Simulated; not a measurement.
# O_i (6-fold void) in SiO2 (P3_221), charge 0, part 2 of 2

Wanted: the geometry of O_i (6-fold void) at charge 0 in SiO2 (P3_221), and the states that it brings. We take a cell of 72 host atoms with 1 O put in.

Plane-wave PAW DFT, PBEsol; relaxation and single points of a defect supercell.

So far: The structure; Relaxing the atoms, PBEsol.

**3. Single point on the relaxed structure**

Level of this step: plane-wave PAW DFT, PBEsol; single point of a neutral defect supercell on the structure relaxed with PBEsol; PAW set soft_1.

Defect states can disperse in a cell of this size, so the energy is taken again at a 2×2×2 shifted mesh, on the relaxed structure. This run also reports how far each state near the gap is spread, and the spin density at the nuclei.

The sampling is now a 2×2×2 shifted mesh.

File q0_M2.point/input.yaml:

```yaml
crystal:
  checkpoint: "../q0_M2.relax.run"
  host: checkpoint
basis:
  ecutwfc: 420
  xc_grid: 2
hamiltonian:
  xc: pbesol
  pseudopotentials: { kind: paw, paw: { folder: soft_1 }, xc_functional: pbe }
kpoints:
  mp_grid: { grid: [2, 2, 2], shift: [0.5, 0.5, 0.5] }
magnetization:
  spin_polarized: true
  initial_magnetization: 2
  spin_locking: { lock_magnetization: hard }
scf:
  occupations: { method: fermi_dirac, width: 0.01 }
  max_iter: 100
output:
  forces: true
  eigenvalues: true
  charged_corrections:
    epsilon: [2.49, 2.49, 2.52]
    static_epsilon: [4.63, 4.63, 4.85]
    defect_position: [0.462931, 0.173328, 0.405135]
  eigenstates: { localisation: true }
  populations: true
  efg: {}
  band_densities: [{ bands: [v1, v1] }, { bands: [c1, c1] }]
  write_density: true
  write_potential: true
  volumetric_format: npy
checkpoint:
  read: "../q0_M2.relax.run"
  write: "../q0_M2.point.run"
  compress: false
  write_wavefunctions: false
  write_every: 100000
```

Started as:

```bash
$ dft run input.yaml --threads 4 --pin off --max-ram 7536MiB --backend cpu --events-out ev --progress --plain --runs-dir out
```

Numbers of over 12 decimals in the logs are rounded to 6 here.

Output:

```text
[...]
crystal.checkpoint: the structure is that of <dir>, a `relax` run, at its step 13: its result, under pbesol at a charge of 0 e; 73 atoms read, 0 with a starting moment; crystal.structure_sha256 for this input is
[...]
Crystal: 73 atoms, lattice volume = 923.038 Å³
Basis set: ecut = 420 eV, 18049 PW (Γ), exchange–correlation on 144×144×150 points (8 copies of the dense FFT grid, shifted against one another)
Bands: 269, of which v1, the nominal top of the filled ones, is band 195 counted from 1 (194 counted from 0)
Symmetry: 1 space group operations
[...]
k-points: 4 of 8 (time reversal used)
[...]
Starting moments: Σ|m| = 2 μB on 73 of 73 sites; this step starts from the density that it was given
[...]
SCF iter   6: F=-42473.937245 eV  HF=-42473.937245 eV  |F-HF|=3.55e-8  |Δ(HF+E_count)|=   3.96e-8  Δρ=1.71e-6 (↑1.02e-6 ↓1.71e-6)  dr2=5.45e-8  dr2_m=2.96e-9  M=2.000 μB ∫|m|=2.110 μB  ethr=2.56e-11  ⟨swp⟩=12.1  Hψ=14710  notcnv=0
SCF 1 converged in 6 iterations: F = -42473.937245 eV  dr2 = 5.45e-8
[...]
SCF converged after 6 iterations
Stability checked in part: among states of this total moment the steps that led to this state did not find it unstable. No probe was made; neither looks for a lower state of another moment (fixed_total_moment; see scf.lower_state_search)
Magnetization: 2.0000 μB (196.0000 up, 194.0000 down)
Absolute magnetization: 2.1108 μB (∫|ρ↑−ρ↓|, with the PAW one-centre terms)
[...]
Per-site moments (μB) at R_I (Å): [(2.1426000561322568e-7, 0.668379), (5.242207423696495e-6, 0.667024), (-0.00527979, 0.676979), [... 70 left out ...]
Free energy (F): -42473.937245 eV
[...]
Internal energy: -42473.937245 eV  (E = F + TS)
E sigma→0 (E₀):  -42473.937245 eV
Fermi energy:    3.236771 (↑ 5.502386, ↓ 3.236771) eV
[...]
--- Forces (eV/Å), atoms counted from 1 ---
  atom   1  Si    -0.00213292    -0.00054547     0.00910521
  atom   2  Si    -0.00327263    -0.00062487    -0.00201687
  atom   3  Si    -0.02168145    -0.02267315    -0.00357889
  [... 3 atoms left out ...]
  atom   7  O     -0.01424580     0.00983222     0.00998959
  [... 1 atom left out ...]
  atom   9  O      0.02225247     0.01128413    -0.01058903
  [... 7 atoms left out ...]
  atom  17  O      0.00035204    -0.00426441     0.00086704
  [... 5 atoms left out ...]
  atom  23  O      0.00744635     0.00622692     0.00798965
  [... 13 atoms left out ...]
  atom  37  Si    -0.00429387     0.00264140    -0.00540160
  [... 2 atoms left out ...]
  atom  40  O     -0.01515819    -0.00360803    -0.00352752
  [... 2 atoms left out ...]
  atom  43  O      0.00045501    -0.00859078    -0.00134549
  [... 7 atoms left out ...]
  atom  51  O      0.00416757    -0.00499607    -0.01060282
  [... 21 atoms left out ...]
  atom  73  O      0.01188548    -0.00532666     0.00453378
  max |Σ_I F_I| component: 2.01e-5 eV/Å
--- PAW observables at the nuclei: V_zz in 10²¹ V/m², potentials from the cell's mean, atoms counted from 1 ---
  [... 4 lines on atoms farther from the defect left out ...]
  atom   3  Si V_zz =    -1.013577   η = 0.4608   by run symmetry: allowed
            electrostatic potential = -1354.421435 V   contact ρ = 12816.750325 e/Å³   contact ρ_s (e/Å³): all electrons -0.246093, valence -0.252309
  [... 6 lines on atoms farther from the defect left out ...]
  atom   7  O  V_zz =    +8.634131   η = 0.2230   by run symmetry: allowed
[...]
atom   9  O  V_zz =    +7.227590   η = 0.5626   by run symmetry: allowed
[...]
atom  17  O  V_zz =    +8.697264   η = 0.2304   by run symmetry: allowed
[...]
atom  23  O  V_zz =    +8.116926   η = 0.5528   by run symmetry: allowed
[...]
atom  37  Si V_zz =    -0.957884   η = 0.3431   by run symmetry: allowed
[...]
atom  40  O  V_zz =    +9.155509   η = 0.1620   by run symmetry: allowed
[...]
atom  43  O  V_zz =    +9.699796   η = 0.0677   by run symmetry: allowed
[...]
atom  51  O  V_zz =    +9.505054   η = 0.2235   by run symmetry: allowed
[...]
atom  73  O  V_zz =   -17.648370   η = 0.0498   by run symmetry: allowed
[...]
--- Band table (eV; the first three rows and the last of 8) ---
[...]
[... further k-points left out ...]
--- Löwdin populations: 73 sites ---
  site symbol       q [e]    m [muB]
     0     Si      2.2945    -0.0000
     1     Si      2.2969    -0.0002
     2     Si      2.3365    -0.0287
  [... 3 atoms left out ...]
     6      O      6.7314     0.0086
  [... 1 atom left out ...]
     8      O      6.6674     0.1841
  [... 7 atoms left out ...]
    16      O      6.6965     0.1042
  [... 5 atoms left out ...]
    22      O      6.6659     0.2011
  [... 13 atoms left out ...]
    36     Si      2.3053    -0.0078
  [... 2 atoms left out ...]
    39      O      6.7178     0.0514
  [... 2 atoms left out ...]
    42      O      6.7373     0.0064
  [... 7 atoms left out ...]
    50      O      6.7356     0.0066
  [... 21 atoms left out ...]
    72      O      6.1899     1.4416
  spilling = 0.013632 (of n_electrons = 390.000000)
--- Band densities, each state counted as filled ---
  window                                       electrons  max residual (eV)  cut levels
  bands: [v1, v1]                    1.000000 + 1.000000             4.5e-4           0
  bands: [c1, c1]                    1.000000 + 1.000000             3.5e-4           0
```

Elapsed: 3 min, on 4 threads of Arm Neoverse V1, shared host; peak memory 4.8 GiB.

In the SCF lines HF is the Harris–Foulkes energy and dr2 the Hartree energy of the density residual, in eV; the loop may stop once dr2 is under the threshold and the program's other checks hold. Hψ counts applications of the Hamiltonian.

Under PBEsol at a 2×2×2 shifted mesh the largest force component on this structure is 0.03 eV/Å.

From eigenstates.tsv, first k-point; energies on the run's zero. The participation number counts the atoms that a state is spread over, of 73; bands count from 0.

```tsv
spin	band	energy (eV)	occupation	participation	largest share on	share
down	188	2.217	1.00	43.3	O53	0.04
down	189	2.253	1.00	37.7	O53	0.05
down	190	2.286	1.00	38.5	O58	0.06
down	191	2.321	1.00	22.2	O22	0.12
down	192	2.365	1.00	10.0	O22	0.25
down	193	2.594	1.00	4.6	O73	0.42
down	194	3.872	0.00	2.2	O73	0.65
down	195	4.045	0.00	2.2	O73	0.66
down	196	8.940	0.00	68.6	O69	0.02
down	197	9.586	0.00	50.9	O67	0.03
down	198	9.652	0.00	50.3	O31	0.04
up	190	2.216	1.00	39.4	O18	0.05
up	191	2.238	1.00	31.6	O9	0.07
up	192	2.258	1.00	40.0	O73	0.05
up	193	2.297	1.00	41.8	O58	0.05
up	194	2.335	1.00	22.7	O24	0.11
up	195	2.496	1.00	8.3	O22	0.27
up	196	8.928	0.00	68.8	O69	0.02
up	197	9.580	0.00	51.3	O67	0.03
up	198	9.635	0.00	51.0	O31	0.04
up	199	9.798	0.00	64.2	O49	0.03
up	200	10.222	0.00	61.7	O54	0.03
```

Under PBEsol at the first k-point of a 2×2×2 shifted mesh, the highest filled state is spin down, spread over 5 of 73 atoms, and the lowest empty one, 1.28 eV above it, is spin down, spread over 2 of 73 atoms.

Valence electrons by atom (Löwdin), nearest atoms first, with the excess over far atoms of the same element, which can also hold differences between inequivalent host sites (the log counts sites from 0):

```tsv
atom	distance from the centre (Å)	electrons	excess
O73	0.25	6.190	-0.551
Si3	2.02	2.337	0.040
O17	2.22	6.697	-0.045
O9	2.32	6.667	-0.074
O40	2.33	6.718	-0.023
O23	2.38	6.666	-0.075
O7	2.53	6.731	-0.010
O51	2.72	6.736	-0.006
```

The largest moments in the atoms' spheres: O73 1.21, O23 0.16, O9 0.15, O17 0.09, O40 0.04, O22 0.01 μB.

Isotropic hyperfine couplings from the contact spin densities (Fermi contact term with core polarisation, no dipolar part), the largest:

```tsv
atom	isotope	distance from the centre (Å)	contact spin density (e/Å³)	A (MHz)
O23	17O	2.38	0.606	-27.2
Si3	29Si	2.02	-0.246	16.2
O73	17O	0.25	0.304	-13.6
O17	17O	2.22	0.213	-9.6
O40	17O	2.33	0.107	-4.8
O9	17O	2.32	0.0413	-1.9
O7	17O	2.53	-0.0358	1.6
Si37	29Si	2.75	-0.0229	1.5
Si46	29Si	2.91	-0.0217	1.4
O25	17O	4.69	0.0297	-1.3
```

Spin density in the bc plane at fractional x = 0.463, through the centre, with atoms of O and Si within 0.45 Å of it.

Ten even steps from '0' (0.0 e/Å³) to '9' (2.0 e/Å³), each cell a mean:
```
0000000000000000000000000000
0000000000000000000000000000
0000000000000000000000000000
0000000000000000000000000000
0000000000000000000000000000
0000000000000000000000000000
0000000000000000000000000000
0000000000000000000000000000
0000000000000000000000000000
0000000000000000000000000000
0000000000000000000000000000
0000000000000000000000000000
0000100000000000000000000000
0014751000000000000000000000
0016961000000000000000000000
0001310000000000000000000000
0000000000000000000000000000
0000000000000000000000000000
0000000000000000000000000000
0000000000000000000000000000
0000000000000000000000000000
0000000000000000000000000000
0000000000000000000000000000
0000000000000000000000000000
```
Columns run along b (9.9 Å), rows up along c (10.9 Å). Atoms in or near the plane, at fractional coordinates: O at (0.30, 0.05), O at (0.29, 0.56), O at (0.80, 0.06), O at (0.79, 0.56), Si at (0.24, 0.16), Si at (0.23, 0.67), Si at (0.74, 0.17), Si at (0.73, 0.67), O at (0.14, 0.40).

Valence density in the bc plane at fractional x = 0.463, through the centre, with atoms of O and Si within 0.45 Å of it. It is the smooth field of the valence electrons, not physical close to the nuclei.

Values in e/Å³, 13 rows by 16 columns, each cell a mean:
```
0.0 0.0 0.0 0.1 0.2 0.3 0.1 0.0 0.0 0.0 0.0 0.0 0.1 0.2 0.1 0.0
0.0 0.0 0.0 0.0 0.1 0.1 0.0 0.0 0.0 0.0 0.0 0.0 0.0 0.0 0.0 0.0
0.0 0.1 0.2 0.1 0.3 0.3 0.1 0.0 0.0 0.1 0.2 0.1 0.2 0.3 0.1 0.0
0.1 0.4 0.7 0.4 0.3 0.2 0.1 0.0 0.1 0.4 0.6 0.4 0.3 0.2 0.1 0.0
0.0 0.2 0.3 0.3 0.7 0.6 0.1 0.0 0.0 0.2 0.3 0.3 0.6 0.5 0.1 0.0
0.0 0.0 0.1 0.4 2.4 3.3 0.5 0.0 0.0 0.0 0.1 0.4 2.6 3.0 0.4 0.0
0.0 0.2 0.5 0.3 0.6 0.8 0.2 0.0 0.0 0.0 0.0 0.1 0.7 0.9 0.2 0.0
0.1 1.3 5.2 1.7 0.1 0.0 0.0 0.0 0.0 0.0 0.0 0.0 0.0 0.0 0.0 0.0
0.0 0.4 1.3 0.5 0.1 0.1 0.0 0.0 0.0 0.0 0.1 0.1 0.1 0.1 0.0 0.0
0.0 0.2 0.3 0.2 0.3 0.3 0.1 0.0 0.1 0.3 0.5 0.3 0.3 0.3 0.1 0.0
0.1 0.3 0.6 0.3 0.3 0.2 0.1 0.0 0.1 0.3 0.6 0.3 0.3 0.2 0.1 0.0
0.0 0.1 0.2 0.4 1.5 1.5 0.3 0.0 0.0 0.1 0.2 0.4 1.8 2.3 0.4 0.0
0.0 0.0 0.1 0.4 2.7 3.5 0.5 0.0 0.0 0.0 0.0 0.2 1.9 3.0 0.5 0.0
```
Columns run along b (9.9 Å), rows up along c (10.9 Å). Atoms in or near the plane, at fractional coordinates: O at (0.30, 0.05), O at (0.29, 0.56), O at (0.80, 0.06), O at (0.79, 0.56), Si at (0.24, 0.16), Si at (0.23, 0.67), Si at (0.74, 0.17), Si at (0.73, 0.67), O at (0.14, 0.40).

Electrostatic potential energy in the bc plane at fractional x = 0.463, through the centre, with atoms of O and Si within 0.45 Å of it. With pseudopotentials it is smooth inside the atoms' cores, unlike the true potential.

Ten even steps from '_' (-32 eV) to '@' (11 eV), each cell a mean:
```
@@@@@@@@@@@@@@@@@@@@@@@@@@@@@@@@@@@@@@@@@@@@@@@@@@@@@@@@
@@@@@@@@@@@@@@@@@@@@@@@@@@@@@@@@@@@@@@@@@@@@@@@@@@@@@@@@
@@@@@@@@@@@@@@@@@@@@@@@@@@@@@@@@@@@@@@@@@@@@@@@@@@@@@@@@
@@@@@@@@@@@@@@@@@@@@@@@@@@@@@@@@@@@@@@@@@@@@@@@@@@@@@@@@
@@@@@@@@@@@@@@@@@@@@@@@@@@@@@@@@@@@@@@@@@@@@@@@@@@@@@@@@
@@@@@@%%%%######%%@@@@@@@@@@@@@@@@@@%%######%%@@@@@@@@@@
@@@@@@##++::..--**%%@@@@@@@@@@@@@@%%++::..--**%%@@@@@@@@
@@@@%%##::__..__==%%@@@@@@@@@@@@%%##::__..__==%%@@@@@@@@
@@@@@@##--____..==##@@@@@@@@@@@@@@##--____..==##@@@@@@@@
@@@@@@%%##++==--....**@@@@@@@@@@@@%%##====--..::##@@@@@@
@@@@@@@@%%%%%%==____==@@@@@@@@@@@@@@%%%%%%--____++@@@@@@
@@@@@@@@@@@@@@%%++++%%@@@@@@@@@@@@@@@@@@@@##====%%@@@@@@
@@@@@@##**##@@@@@@@@@@@@@@@@@@@@@@@@@@@@@@@@@@@@@@@@@@@@
@@@@##..__..##@@@@@@@@@@@@@@@@@@@@@@@@@@@@@@@@@@@@@@@@@@
@@@@**______**@@@@@@@@@@@@@@@@@@@@@@@@@@@@@@@@@@@@@@@@@@
@@@@%%**==**%%@@@@@@@@@@@@@@@@@@@@@@@@@@@@@@@@@@@@@@@@@@
@@@@@@@@@@@@@@@@@@@@@@@@@@@@@@@@@@@@@@@@@@@@@@@@@@@@@@@@
@@@@@@@@%%%%##%%%%@@@@@@@@@@@@@@@@%%%%######%%@@@@@@@@@@
@@@@@@%%**==--==##%%@@@@@@@@@@@@@@##++::..--**%%@@@@@@@@
@@@@@@##--______==%%@@@@@@@@@@@@@@##--__..__==%%@@@@@@@@
@@@@@@##--______==%%@@@@@@@@@@@@@@##==____..==##@@@@@@@@
@@@@@@%%**==----::--##@@@@@@@@@@@@%%##++==--__..++@@@@@@
@@@@@@@@%%%%##::____==@@@@@@@@@@@@@@@@%%%%==____--@@@@@@
@@@@@@@@@@@@@@**::::**@@@@@@@@@@@@@@@@@@@@%%====##@@@@@@
```
Columns run along b (9.9 Å; values clipped at the 3rd and 97th percentile), rows up along c (10.9 Å). Atoms in or near the plane, at fractional coordinates: O at (0.30, 0.05), O at (0.29, 0.56), O at (0.80, 0.06), O at (0.79, 0.56), Si at (0.24, 0.16), Si at (0.23, 0.67), Si at (0.74, 0.17), Si at (0.73, 0.67), O at (0.14, 0.40).

**4. Results**

| Property | Result |
| --- | --- |
| charge | 0 |
| total moment | 2.00 μB, locked in the input |
| energy over the lowest state of this charge, uncorrected | 1.40 eV |
| energy gained in the first finished relaxation of this state as set up | 3.75 eV, from the start as set up |
| largest displacement from the places given at the start | 0.25 Å |
| neighbours of O73 | Si 1.87, O 2.15, O 2.22, O 2.37, O 2.51, O 2.52 Å |
| highest filled state at the first k-point | spin down, spread over 5 of 73 atoms |
| lowest empty state at the first k-point | 1.28 eV above it, spin down, spread over 2 of 73 atoms |
| largest moment in an atom's sphere | 1.21 μB on O73 |
| largest contact hyperfine coupling | -27 MHz (17O, O23) |

What this shows: At charge 0 the cell relaxes by 3.75 eV from its start (a figure that depends in part on that start) in its first finished relaxation; after the last one (PBEsol) atoms stand up to 0.25 Å from the places given at the start; at the first k-point the highest filled state is spread over 5 of 73 atoms and the lowest empty one lies 1.28 eV above it. Another run of this charge, with another spin or start, lies 1.40 eV lower under PBEsol at a 2×2×2 shifted mesh, so this is not the ground state. The energy fell by 3.752 eV from the randomly displaced start; against the sites as typed, O73 ends farthest off, by 0.25 Å, once the mean shift is taken out. Limits: PBEsol makes the gap too small and tends to spread out bound carriers.

[Logs are printed without paths, hosts, clocks, repeated set-up lines and the standing remarks that a program may print on its own settings, such as how far it seeks lower states.]

[Hosts, paths, dates, database ids (printed as entryN), source tags and the programs' standing remarks are cut or masked in the printed files.]

[A defect's name tells the site on which it was built; relaxed atoms can leave that site.]

[For some hosts the program warned that the k-mesh of the response run may be too coarse for force constants and the static dielectric constant; such warnings are not shown here.]
